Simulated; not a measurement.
**Ag_Si (−1) in a 72-atom cell of SiO2 (P3_121)**

How does the lattice of SiO2 (P3_121) respond to Ag_Si at charge −1, and which states lie at the filling edge? The model is a cell of 72 host atoms with 1 Si taken out and 1 Ag put in.

Program: an electronic-structure code. Level of theory: plane-wave PAW DFT, r2SCAN; relaxation and single points of a defect supercell at fixed charge in a uniform background. Results are calculated unless marked as measured.

## 1. The structure

The cell holds 72 atoms: 23 Si, 48 O and 1 Ag. Its edges and angles: a = 9.842 Å, b = 9.842 Å, c = 10.833 Å, α = 90.0°, β = 90.0°, γ = 120.0°. It derives from SiO2 (space group P3_121). Nearest the centre at fractional (0.266, 0.266, 0.500): Ag10 at 0.00 Å, O9 at 1.61 Å, O14 at 1.61 Å, O16 at 1.62 Å, O4 at 1.62 Å, Si30 at 3.06 Å, Si38 at 3.06 Å, Si12 at 3.06 Å. The cell carries charge −1.

As a file:

```xyz
72
Lattice="9.8422 0.0000 0.0000 -4.9211 8.5236 0.0000 0.0000 0.0000 10.8331" Properties=species:S:1:pos:R:3 pbc="T T T"
Si    1.3066    2.2631    0.0000
Si   -1.1539    1.9987    3.6110
Si    2.3079    0.0000    1.8055
O     0.3072    1.7610    4.2497
O     0.7818    3.6474    0.6387
O    -1.0891    3.1152    2.4442
O     1.3715    1.1466    1.1668
O     3.2424    0.6144    2.9723
O     2.7678    2.5008    4.7778
Ag    1.3066    2.2631    5.4165
Si   -1.1539    1.9987    9.0276
Si    2.3079    0.0000    7.2220
O     0.3072    1.7610    9.6663
O     0.7818    3.6474    6.0552
O    -1.0891    3.1152    7.8608
O     1.3715    1.1466    6.5833
O     3.2424    0.6144    8.3889
O     2.7678    2.5008   10.1944
Si   -1.1539    6.5249    0.0000
Si   -3.6145    6.2605    3.6110
Si   -0.1527    4.2618    1.8055
O    -2.1533    6.0228    4.2497
O    -1.6787    7.9092    0.6387
O    -3.5496    7.3770    2.4442
O    -1.0891    5.4084    1.1668
O     0.7818    4.8762    2.9723
O     0.3072    6.7626    4.7778
Si   -1.1539    6.5249    5.4165
Si   -3.6145    6.2605    9.0276
Si   -0.1527    4.2618    7.2220
O    -2.1533    6.0228    9.6663
O    -1.6787    7.9092    6.0552
O    -3.5496    7.3770    7.8608
O    -1.0891    5.4084    6.5833
O     0.7818    4.8762    8.3889
O     0.3072    6.7626   10.1944
Si    6.2277    2.2631    0.0000
Si    3.7672    1.9987    3.6110
Si    7.2290    0.0000    1.8055
O     5.2283    1.7610    4.2497
O     5.7029    3.6474    0.6387
O     3.8320    3.1152    2.4442
O     6.2926    1.1466    1.1668
O     8.1635    0.6144    2.9723
O     7.6889    2.5008    4.7778
Si    6.2277    2.2631    5.4165
Si    3.7672    1.9987    9.0276
Si    7.2290    0.0000    7.2220
O     5.2283    1.7610    9.6663
O     5.7029    3.6474    6.0552
O     3.8320    3.1152    7.8608
O     6.2926    1.1466    6.5833
O     8.1635    0.6144    8.3889
O     7.6889    2.5008   10.1944
Si    3.7672    6.5249    0.0000
Si    1.3066    6.2605    3.6110
Si    4.7684    4.2618    1.8055
O     2.7678    6.0228    4.2497
O     3.2424    7.9092    0.6387
O     1.3715    7.3770    2.4442
O     3.8320    5.4084    1.1668
O     5.7029    4.8762    2.9723
O     5.2283    6.7626    4.7778
Si    3.7672    6.5249    5.4165
Si    1.3066    6.2605    9.0276
Si    4.7684    4.2618    7.2220
O     2.7678    6.0228    9.6663
O     3.2424    7.9092    6.0552
O     1.3715    7.3770    7.8608
O     3.8320    5.4084    6.5833
O     5.7029    4.8762    8.3889
O     5.2283    6.7626   10.1944
```

Screening for the image-charge correction: ε∞ = (2.49, 2.49, 2.52), ε0 = (4.64, 4.64, 4.86), computed on the host (DFPT, PBEsol, on the r2SCAN cell), and a cell off the functional's own equilibrium shifts the ionic part.

The cell's shortest repeat is 9.8 Å.

## 2. Relaxation, r2SCAN

Random displacements of about 0.05 Å break the site symmetry at the start, so that the relaxation can reach a distorted minimum if there is one. Forces are taken at one point at (¼, ¼, ¼). The cell holds 1 electron more than the neutral one, with a uniform background that keeps it neutral on the whole.

The input, qm1.relax/input.yaml:

```yaml
crystal:
  lattice:
    - [4.92110207, 0.0, 0.0]
    - [-2.46055103, 4.2617994, 0.0]
    - [0.0, 0.0, 5.41653476]
  atoms:
    - { symbol: Si, position: [0.53102872, 0.53102872, 0.0] }
    - { symbol: Si, position: [0.0, 0.46897128, 0.66666667] }
    - { symbol: Si, position: [0.46897128, 0.0, 0.33333333] }
    - { symbol: O, position: [0.26903805, 0.413213, 0.78458424] }
    - { symbol: O, position: [0.586787, 0.85582505, 0.11791757] }
    - { symbol: O, position: [0.14417495, 0.73096195, 0.4512509] }
    - { symbol: O, position: [0.413213, 0.26903805, 0.21541576] }
    - { symbol: O, position: [0.73096195, 0.14417495, 0.5487491] }
    - { symbol: O, position: [0.85582505, 0.586787, 0.88208243] }
  supercell: [2, 2, 2]
  defects: [{ substitution: { at: 9, symbol: Ag } }]
total_charge: -1
basis:
  ecutwfc: 500
  xc_grid: 2
hamiltonian:
  xc: r2scan
  pseudopotentials: { kind: paw, paw: { folder: soft_1 } }
kpoints:
  mp_grid: { grid: [1, 1, 1], shift: [0.25, 0.25, 0.25] }
scf:
  occupations: { method: fixed }
  max_iter: 100
output:
  forces: true
  charged_corrections: { epsilon: [2.49, 2.49, 2.52], static_epsilon: [4.64, 4.64, 4.86] }
relax:
  f_tol: 0.02
  max_steps: 80
  random_displacement: { amplitude: 0.05, seed: 4178 }
checkpoint:
  write: "../qm1.relax.run"
  compress: false
  write_wavefunctions: true
  write_every: 100000
```

Run with:

```sh
dft run input.yaml --threads 4 --pin off --max-ram 15073MiB --backend cpu --events-out ev --progress --plain --runs-dir out
```

Numbers of over 12 decimals in the logs are rounded to 6 here.

The program printed:

```text
[... repeated set-up lines and file paths are left out, and long positions are rounded to six places ...]
Engine: dft, x86_64-unknown-linux-gnu
Pseudopotentials: kind: paw
Pseudopotential: Si, paw, valence charge 4, recommended cutoff 500 eV (meta_gga), soft_1/Si.paw
Pseudopotential: O, paw, valence charge 6, recommended cutoff 500 eV (meta_gga), soft_1/O.paw
Pseudopotential: Ag, paw, valence charge 19, recommended cutoff 500 eV (meta_gga), soft_1/Ag.paw
Functional definition: r2SCAN
  parameter k0 = 0.174
  parameter k1 = 0.065
  parameter a1 = 4.9479
  exchange = r2scan_x(k0 = k0, k1 = k1, a1 = a1)
  correlation = r2scan_c
Crystal: 72 atoms, lattice volume = 908.797 Å³
Basis set: ecut = 500 eV, 23025 PW (Γ), exchange–correlation on 144×144×160 points (8 copies of the dense FFT grid, shifted against one another)
Bands: 272, of which v1, the nominal top of the filled ones, is band 200 counted from 1 (199 counted from 0)
Symmetry: 1 space group operations
k-points: 1
Non-local potential: Si, projectors of the file, l = 0: 2, l = 1: 2, l = 2: 1
Non-local potential: O, projectors of the file, l = 0: 2, l = 1: 2, l = 2: 1
Non-local potential: Ag, projectors of the file, l = 0: 3, l = 1: 2, l = 2: 2, l = 3: 1
PAW form: soft (Blöchl's): semilocal exchange-correlation on the pseudo side does not see the compensation charge
PAW frozen core: Si, regenerated for the run's functional (the file was generated under x = pbe(κ = 0.804, μ = 0.219515), c = pbe(β = 0.066725))
PAW frozen core: O, regenerated for the run's functional (the file was generated under x = pbe(κ = 0.804, μ = 0.219515), c = pbe(β = 0.066725))
PAW frozen core: Ag, regenerated for the run's functional (the file was generated under x = pbe(κ = 0.804, μ = 0.219515), c = pbe(β = 0.066725))
PAW one-centre angular grid: Si, 302 points (default); XC on 160 Gauss nodes
PAW one-centre angular grid: O, 302 points (default); XC on 160 Gauss nodes
PAW one-centre angular grid: Ag, 590 points (default); XC on 160 Gauss nodes
Initial density: superposition of atomic densities (chi_scale 0.1, normalization cell, long waves kept (reshape's long-wave potential 0.54 eV rms))
Initial wavefunctions: pseudopotential atomic-orbital guess
Functional: x = r2scan, c = r2scan; τ floored in thin density (d = 2e-4 eV/Å³)
SCF iter   1: F=—  HF=-49685.034327 eV  |F-HF|=—  |Δ(HF+E_count)|=         —  Δρ=1.27e-1  dr2=1.40e2  dr2_τ=1.63e1  ethr=3.10e-3  ⟨swp⟩=5.0  Hψ=944  notcnv=0  defer=70
preconditioner: auto → Resta (q_TF=auto, 2.380 Å⁻¹)  ε∞=2.6  [insulator: Δε(μ)=0.497 eV  Ē_g=19.129 eV  n_scr=212 (ndim 8)  ℏωp=24.4 eV  f_vac=0.008  ε∞_Penn≈2.6]
SCF iter   2: F=—  HF=-49653.058118 eV  |F-HF|=—  |Δ(HF+E_count)|=    3.20e1  Δρ=4.39e-2  dr2=9.98e0  dr2_τ=2.65e0  ethr=3.10e-3  ⟨swp⟩=4.0  Hψ=639  notcnv=0  defer=67
SCF iter   3: F=—  HF=-49655.708218 eV  |F-HF|=—  |Δ(HF+E_count)|=    2.65e0  Δρ=2.23e-2  dr2=2.73e0  dr2_τ=2.10e-1  ethr=2.50e-3  ⟨swp⟩=2.0  Hψ=287  notcnv=0  defer=70
SCF iter   4: F=—  HF=-49656.617185 eV  |F-HF|=—  |Δ(HF+E_count)|=   9.09e-1  Δρ=2.55e-2  dr2=3.79e0  dr2_τ=4.15e-1  ethr=6.83e-4  ⟨swp⟩=3.0  Hψ=483  notcnv=0  defer=70
SCF iter   5: F=—  HF=-49656.057970 eV  |F-HF|=—  |Δ(HF+E_count)|=   5.59e-1  Δρ=3.98e-3  dr2=9.06e-2  dr2_τ=1.51e-2  ethr=6.83e-4  ⟨swp⟩=3.0  Hψ=366  notcnv=0  defer=70
SCF iter   6: F=—  HF=-49656.056889 eV  |F-HF|=—  |Δ(HF+E_count)|=   1.08e-3  Δρ=2.31e-3  dr2=2.34e-2  dr2_τ=2.21e-3  ethr=2.26e-5  ⟨swp⟩=3.0  Hψ=480  notcnv=0  defer=70
SCF iter   7: F=—  HF=-49656.062134 eV  |F-HF|=—  |Δ(HF+E_count)|=   5.24e-3  Δρ=1.53e-3  dr2=1.41e-2  dr2_τ=1.54e-3  ethr=5.85e-6  ⟨swp⟩=3.0  Hψ=410  notcnv=0  defer=70
SCF iter   8: F=—  HF=-49656.061827 eV  |F-HF|=—  |Δ(HF+E_count)|=   3.07e-4  Δρ=1.20e-3  dr2=7.35e-3  dr2_τ=8.22e-4  ethr=3.53e-6  ⟨swp⟩=2.0  Hψ=408  notcnv=0  defer=70
SCF iter   9: F=—  HF=-49656.061902 eV  |F-HF|=—  |Δ(HF+E_count)|=   7.43e-5  Δρ=1.48e-4  dr2=1.22e-4  dr2_τ=1.77e-5  ethr=1.84e-6  ⟨swp⟩=2.0  Hψ=359  notcnv=0  defer=70
SCF iter  10: F=—  HF=-49656.061968 eV  |F-HF|=—  |Δ(HF+E_count)|=   6.62e-5  Δρ=8.43e-5  dr2=3.54e-5  dr2_τ=4.31e-6  ethr=3.05e-8  ⟨swp⟩=2.0  Hψ=407  notcnv=0  defer=70
SCF iter  11: F=-49656.061972 eV  HF=-49656.061971 eV  |F-HF|=8.75e-7  |Δ(HF+E_count)|=   3.71e-6  Δρ=2.16e-5  dr2=2.86e-6  dr2_τ=3.75e-7  ethr=2.50e-9  ⟨swp⟩=3.0  Hψ=994  notcnv=0
SCF 1 converged in 11 iterations: F = -49656.061972 eV  dr2 = 2.86e-6
  greatest PAW one-centre occupation: 1.004 electrons in one spin orbital (limit 2), on the Ag atom at site 9 (counted from 0), in its partial waves of l = 0
relax step   1: F+E_penalty+E_count = -49656.06197233 eV  Δ(F+E_penalty+E_count) = +0.000e0 eV  max|allowed force component| = 1.567e1 eV/Å  Δτ_max = 0.0000 Å  (11 SCF iters, dr2 threshold 1.00e-5 eV, accepted)
[... the SCF cycles and remarks between the steps are left out from here to the last step ...]
relax step   2: F+E_penalty+E_count = -49665.17697868 eV  Δ(F+E_penalty+E_count) = -9.115e0 eV  max|allowed force component| = 5.656e0 eV/Å  Δτ_max = 0.1948 Å  (8 SCF iters, dr2 threshold 1.00e-4 eV, accepted)
relax step   3: F+E_penalty+E_count = -49668.70354226 eV  Δ(F+E_penalty+E_count) = -3.527e0 eV  max|allowed force component| = 2.009e0 eV/Å  Δτ_max = 0.1911 Å  (8 SCF iters, dr2 threshold 1.00e-4 eV, accepted)
relax step   4: F+E_penalty+E_count = -49669.69337685 eV  Δ(F+E_penalty+E_count) = -9.898e-1 eV  max|allowed force component| = 9.583e-1 eV/Å  Δτ_max = 0.2000 Å  (8 SCF iters, dr2 threshold 1.00e-4 eV, accepted)
relax step   5: F+E_penalty+E_count = -49670.27641103 eV  Δ(F+E_penalty+E_count) = -5.830e-1 eV  max|allowed force component| = 4.528e-1 eV/Å  Δτ_max = 0.1942 Å  (8 SCF iters, dr2 threshold 1.00e-4 eV, accepted)
relax step   6: F+E_penalty+E_count = -49670.54120897 eV  Δ(F+E_penalty+E_count) = -2.648e-1 eV  max|allowed force component| = 2.356e-1 eV/Å  Δτ_max = 0.2000 Å  (8 SCF iters, dr2 threshold 4.58e-5 eV, accepted)
relax step   7: F+E_penalty+E_count = -49670.65159125 eV  Δ(F+E_penalty+E_count) = -1.104e-1 eV  max|allowed force component| = 2.967e-1 eV/Å  Δτ_max = 0.2000 Å  (8 SCF iters, dr2 threshold 1.24e-5 eV, accepted)
relax step   8: F+E_penalty+E_count = -49670.67288088 eV  Δ(F+E_penalty+E_count) = -2.129e-2 eV  max|allowed force component| = 1.641e-1 eV/Å  Δτ_max = 0.1011 Å  (7 SCF iters, dr2 threshold 2.38e-5 eV, accepted)
relax step   9: F+E_penalty+E_count = -49670.69170675 eV  Δ(F+E_penalty+E_count) = -1.883e-2 eV  max|allowed force component| = 7.949e-2 eV/Å  Δτ_max = 0.0813 Å  (7 SCF iters, dr2 threshold 8.24e-6 eV, accepted)
[...]
relax step  13: F+E_penalty+E_count = -49670.72161656 eV  Δ(F+E_penalty+E_count) = -1.000e-2 eV  max|allowed force component| = 7.764e-2 eV/Å  Δτ_max = 0.0266 Å  (5 SCF iters, dr2 threshold 5.82e-5 eV, accepted)
relax step  14: F+E_penalty+E_count = -49670.72398191 eV  Δ(F+E_penalty+E_count) = -2.365e-3 eV  max|allowed force component| = 1.723e-1 eV/Å  Δτ_max = 0.1558 Å  (10 SCF iters, dr2 threshold 6.25e-7 eV, accepted)
relax step  15: F+E_penalty+E_count = -49670.73256378 eV  Δ(F+E_penalty+E_count) = -8.582e-3 eV  max|allowed force component| = 5.986e-2 eV/Å  Δτ_max = 0.0408 Å  (8 SCF iters, dr2 threshold 3.08e-6 eV, accepted)
relax step  16: F+E_penalty+E_count = -49670.73312112 eV  Δ(F+E_penalty+E_count) = -5.573e-4 eV  max|allowed force component| = 3.474e-2 eV/Å  Δτ_max = 0.0227 Å  (8 SCF iters, dr2 threshold 4.33e-7 eV, accepted)
relax step  17: F+E_penalty+E_count = -49670.73350062 eV  Δ(F+E_penalty+E_count) = -3.795e-4 eV  max|allowed force component| = 3.391e-2 eV/Å  Δτ_max = 0.0076 Å  (8 SCF iters, accepted)
SCF iter   1: F=—  HF=-49670.722989 eV  |F-HF|=—  |Δ(HF+E_count)|=         —  Δρ=1.25e-3  dr2=8.73e-3  dr2_τ=1.38e-1  ethr=2.60e-5  ⟨swp⟩=5.0  Hψ=538  notcnv=0  defer=70
SCF iter   2: F=—  HF=-49670.734262 eV  |F-HF|=—  |Δ(HF+E_count)|=   1.13e-2  Δρ=7.50e-4  dr2=3.42e-3  dr2_τ=1.61e-4  ethr=2.18e-6  ⟨swp⟩=2.0  Hψ=482  notcnv=0  defer=70
SCF iter   3: F=—  HF=-49670.733868 eV  |F-HF|=—  |Δ(HF+E_count)|=   3.94e-4  Δρ=4.12e-4  dr2=1.28e-3  dr2_τ=1.56e-4  ethr=8.56e-7  ⟨swp⟩=2.0  Hψ=407  notcnv=0  defer=70
SCF iter   4: F=—  HF=-49670.733697 eV  |F-HF|=—  |Δ(HF+E_count)|=   1.72e-4  Δρ=1.41e-4  dr2=9.69e-5  dr2_τ=1.49e-5  ethr=3.20e-7  ⟨swp⟩=2.0  Hψ=405  notcnv=0  defer=68
SCF iter   5: F=—  HF=-49670.734477 eV  |F-HF|=—  |Δ(HF+E_count)|=   7.80e-4  Δρ=7.24e-5  dr2=2.26e-5  dr2_τ=2.22e-6  ethr=2.42e-8  ⟨swp⟩=2.0  Hψ=403  notcnv=0  defer=67
SCF iter   6: F=—  HF=-49670.734495 eV  |F-HF|=—  |Δ(HF+E_count)|=   1.85e-5  Δρ=7.45e-5  dr2=5.07e-5  dr2_τ=3.66e-6  ethr=5.65e-9  ⟨swp⟩=3.0  Hψ=406  notcnv=0  defer=67  recentre
SCF iter   7: F=—  HF=-49670.734489 eV  |F-HF|=—  |Δ(HF+E_count)|=   6.21e-6  Δρ=1.48e-5  dr2=1.82e-6  dr2_τ=1.97e-7  ethr=5.65e-9  ⟨swp⟩=3.0  Hψ=356  notcnv=0  defer=67
SCF iter   8: F=—  HF=-49670.734489 eV  |F-HF|=—  |Δ(HF+E_count)|=   2.32e-7  Δρ=5.04e-6  dr2=1.38e-7  dr2_τ=1.35e-8  ethr=4.54e-10  ⟨swp⟩=2.0  Hψ=355  notcnv=0  defer=67
SCF iter   9: F=-49670.734489 eV  HF=-49670.734489 eV  |F-HF|=5.45e-8  |Δ(HF+E_count)|=   8.11e-8  Δρ=3.18e-6  dr2=8.80e-8  dr2_τ=8.64e-9  ethr=2.50e-11  ⟨swp⟩=5.0  Hψ=835  notcnv=0
SCF 18 converged in 9 iterations: F = -49670.734489 eV  dr2 = 8.80e-8
relax step  18: F+E_penalty+E_count = -49670.73448879 eV  Δ(F+E_penalty+E_count) = -9.882e-4 eV  max|allowed force component| = 7.331e-3 eV/Å  Δτ_max = 0.0161 Å  (9 SCF iters, accepted)
NSCF: frozen V_eff on 1 k-points
the band table was solved once a step of the walk had ended and its energy, with any forces and stress, was formed, with the checks that follow a solve (1464 applications of the Hamiltonian). They found nothing against the state; [...]
iter 1 solved again at ethr=2.20e-11 eV; its pass at ethr=3.10e-3 eV (dr2=8.79e-8 eV) is discarded
SCF iter   1: F=—  HF=-49670.734489 eV  |F-HF|=—  |Δ(HF+E_count)|=         —  Δρ=3.18e-6  dr2=8.79e-8  dr2_τ=8.63e-9  ethr=2.20e-11  ⟨swp⟩=1.0  Hψ=755  notcnv=0
SCF iter   2: F=-49670.734489 eV  HF=-49670.734489 eV  |F-HF|=1.46e-8  |Δ(HF+E_count)|=  1.46e-10  Δρ=1.76e-6  dr2=2.72e-8  dr2_τ=4.94e-9  ethr=2.20e-11  ⟨swp⟩=5.0  Hψ=820  notcnv=0
SCF 19 converged in 2 iterations: F = -49670.734489 eV  dr2 = 2.72e-8
NSCF: frozen V_eff on 1 k-points
the band table was solved once a step of the walk had ended and its energy, with any forces and stress, was formed, with the checks that follow a solve (943 applications of the Hamiltonian). They found nothing against the state; [...]
SCF converged after 2 iterations
Free energy (F): -49670.734489 eV
Harris-Foulkes:  -49670.734489 eV  (|F-HF|=1.46e-8)
Internal energy: -49670.734489 eV  (E = F + TS)
E sigma→0 (E₀):  -49670.734489 eV
Fermi energy:    3.667980 eV
--- Per-component energies (eV) ---
  E_band       = -2325.179378
  E_kinetic    = 9826.149373
  E_local      = -27270.470056  (includes V_loc(G=0)·N_el)
  E_nonlocal   = 3006.583691
  E_hartree    = 10444.928110
  E_xc         = -4826.083935
  E_vxc        = -6402.172517  (∫ρ·V_xc dr)
  E_paw        = -23857.208384  (= ΣΔE_a)
  E_vpaw       = -2778.047915  (= ΣTr[D̂ρ^β])
  E_aug_tail   = 0.013599  (compensation charges beyond the density's cutoff)
  E_vtau       = 402.907921  (kinetic-family band-sum trace: ∫τ·v_τ [+ j·A + Jᵃ·Aᵃ] dr)
  E_ewald      = -16990.846447
  E_core_change = -3.800441  (= ΣΔE_core)
  E_smearing   = -0.000000  (= −TS)
  E_closure    = 0.000000  (closes the sum)
  E_deformation_potential = -11.994269  (in the stress; not in F)
  Σ components = -49670.734489   (vs F -49670.734489, Δ=0.00e0)
--- Forces (eV/Å), atoms counted from 1 ---
  atom   1  Si     0.00187348     0.00278537    -0.00177604
  atom   2  Si    -0.00223674     0.00636446     0.00222388
  [... 1 atom left out ...]
  atom   4  O      0.00054150    -0.00296612    -0.00265495
  [... 4 atoms left out ...]
  atom   9  O      0.00053705    -0.00220815    -0.00251450
  atom  10  Ag     0.00107500     0.00372189     0.00003496
  [... 1 atom left out ...]
  atom  12  Si     0.00478626     0.00521374    -0.00013887
  [... 1 atom left out ...]
  atom  14  O     -0.00091065     0.00281025     0.00167451
  [... 1 atom left out ...]
  atom  16  O     -0.00064141     0.00000196     0.00161191
  [... 13 atoms left out ...]
  atom  30  Si    -0.00040416    -0.00223167    -0.00306246
  [... 1 atom left out ...]
  atom  32  O      0.00081185     0.00016048    -0.00210172
  [... 5 atoms left out ...]
  atom  38  Si    -0.00020617     0.00250354     0.00540491
  [... 34 atoms left out ...]
  max |Σ_I F_I| component: 3.22e-3 eV/Å
--- Charged-cell corrections in eV (Makov–Payne, q = -1.000 e, ε = [4.640, 4.640, 4.860]) ---
  F (periodic)     = -49670.734489  (uncorrected; the corrections below are reported, never added to it)
  E_corr1          = +0.447975  (monopole, q²α_M/2ε̄L, of the cell on which ε is isotropic)
  F Makov-Payne    = -49670.286514  (F + E_corr1; no measured alignment; for a localised charge, not one spread in a band: unchecked)
  no potential alignment in this run, which stands beside a crystal: run the host's input off dft write-host-input, and read the two finished runs by dft place-levels (neither reads a slab, a wire or a sheet, whose cell leaves a vacuum)
--- Band table (eV) ---
  k-point 0: bands = ["-90.1888", "-53.2461", "-52.6065", "-52.3845", [... 264 left out ...] "15.0758", "15.1302", "15.1847", "15.2200"]
--- Relaxed structure (18 steps of the walk, 18 accepted, 0 SCFs on fresh bases) ---
  F+E_penalty+E_count = -49670.73448879 eV   max|allowed force component| = 7.331e-3 eV/Å
  atoms:
    - { symbol: Si, position: [0.270384, 0.271283, 0.000152] }
    - { symbol: Si, position: [0.020392, 0.232309, 0.325201] }
    [... 1 atom left out ...]
    - { symbol: O, position: [0.172835, 0.219209, 0.349246] }
    [... 4 atoms left out ...]
    - { symbol: O, position: [0.466184, 0.248829, 0.466415] }
    - { symbol: Ag, position: [0.326414, 0.327081, 0.500238] }
    [... 1 atom left out ...]
    - { symbol: Si, position: [0.231261, 0.020891, 0.675130] }
    [... 1 atom left out ...]
    - { symbol: O, position: [0.248081, 0.466801, 0.533961] }
    [... 1 atom left out ...]
    - { symbol: O, position: [0.218068, 0.173272, 0.651051] }
    [... 13 atoms left out ...]
    - { symbol: Si, position: [0.216854, 0.516656, 0.666568] }
    [... 1 atom left out ...]
    - { symbol: O, position: [0.270069, 0.944521, 0.555700] }
    [... 5 atoms left out ...]
    - { symbol: Si, position: [0.515995, 0.217750, 0.333733] }
    [... 34 atoms left out ...]
```

The job ended after 7.3 min (4 threads of Intel Xeon Platinum 8259CL at 2.50GHz (Skylake/Cascade Lake), shared host; peak memory 2.3 GiB).

Relaxation path:

```csv
step,energy less that of the first step (eV),largest force component (eV/Å)
1,0.0000,15.6714
2,-9.1150,5.6558
3,-12.6416,2.0086
4,-13.6314,0.9583
5,-14.2144,0.4528
6,-14.4792,0.2356
7,-14.5896,0.2967
8,-14.6109,0.1641
9,-14.6297,0.0795
10,-14.6365,0.0538
11,-14.6421,0.0866
12,-14.6496,0.2412
13,-14.6596,0.0776
14,-14.6620,0.1723
15,-14.6706,0.0599
16,-14.6711,0.0347
17,-14.6715,0.0339
18,-14.6725,0.0073
```

The atoms that moved most (Å, from the sites as typed, ahead of the random displacement, the mean shift of all atoms taken out):

| atom | dx | dy | dz | length |
| --- | --- | --- | --- | --- |
| O9 | 0.602 | -0.384 | 0.273 | 0.764 |
| O14 | -0.632 | 0.327 | -0.273 | 0.762 |
| Ag10 | 0.302 | 0.521 | 0.001 | 0.602 |
| O4 | 0.321 | 0.103 | -0.468 | 0.577 |
| O16 | -0.072 | 0.326 | 0.468 | 0.575 |
| O40 | 0.358 | -0.053 | -0.240 | 0.434 |
| O34 | -0.225 | 0.281 | 0.239 | 0.432 |
| O45 | 0.273 | -0.197 | 0.038 | 0.339 |

The largest force component ends at 0.0073 eV/Å, within the tolerance of 0.02 eV/Å. The energy fell by 14.67 eV, counted from the randomly displaced start.

Neighbours of Ag10 at the end:

| atom | distance (Å) |
| --- | --- |
| O14 | 1.918 |
| O9 | 1.918 |
| O4 | 2.117 |
| O16 | 2.117 |
| Si38 | 3.147 |
| Si30 | 3.147 |
| Si12 | 3.275 |
| Si2 | 3.275 |

[end of part 1 of 2]

[Logs are printed without paths, hosts, clocks, repeated set-up lines and the standing remarks that a program may print on its own settings, such as how far it seeks lower states.]

[Hosts, paths, dates, database ids (printed as entryN), source tags and the programs' standing remarks are cut or masked in the printed files.]

[A defect's name tells the site on which it was built; relaxed atoms can leave that site.]

[For some hosts the program warned that the k-mesh of the response run may be too coarse for force constants and the static dielectric constant; such warnings are not shown here.]
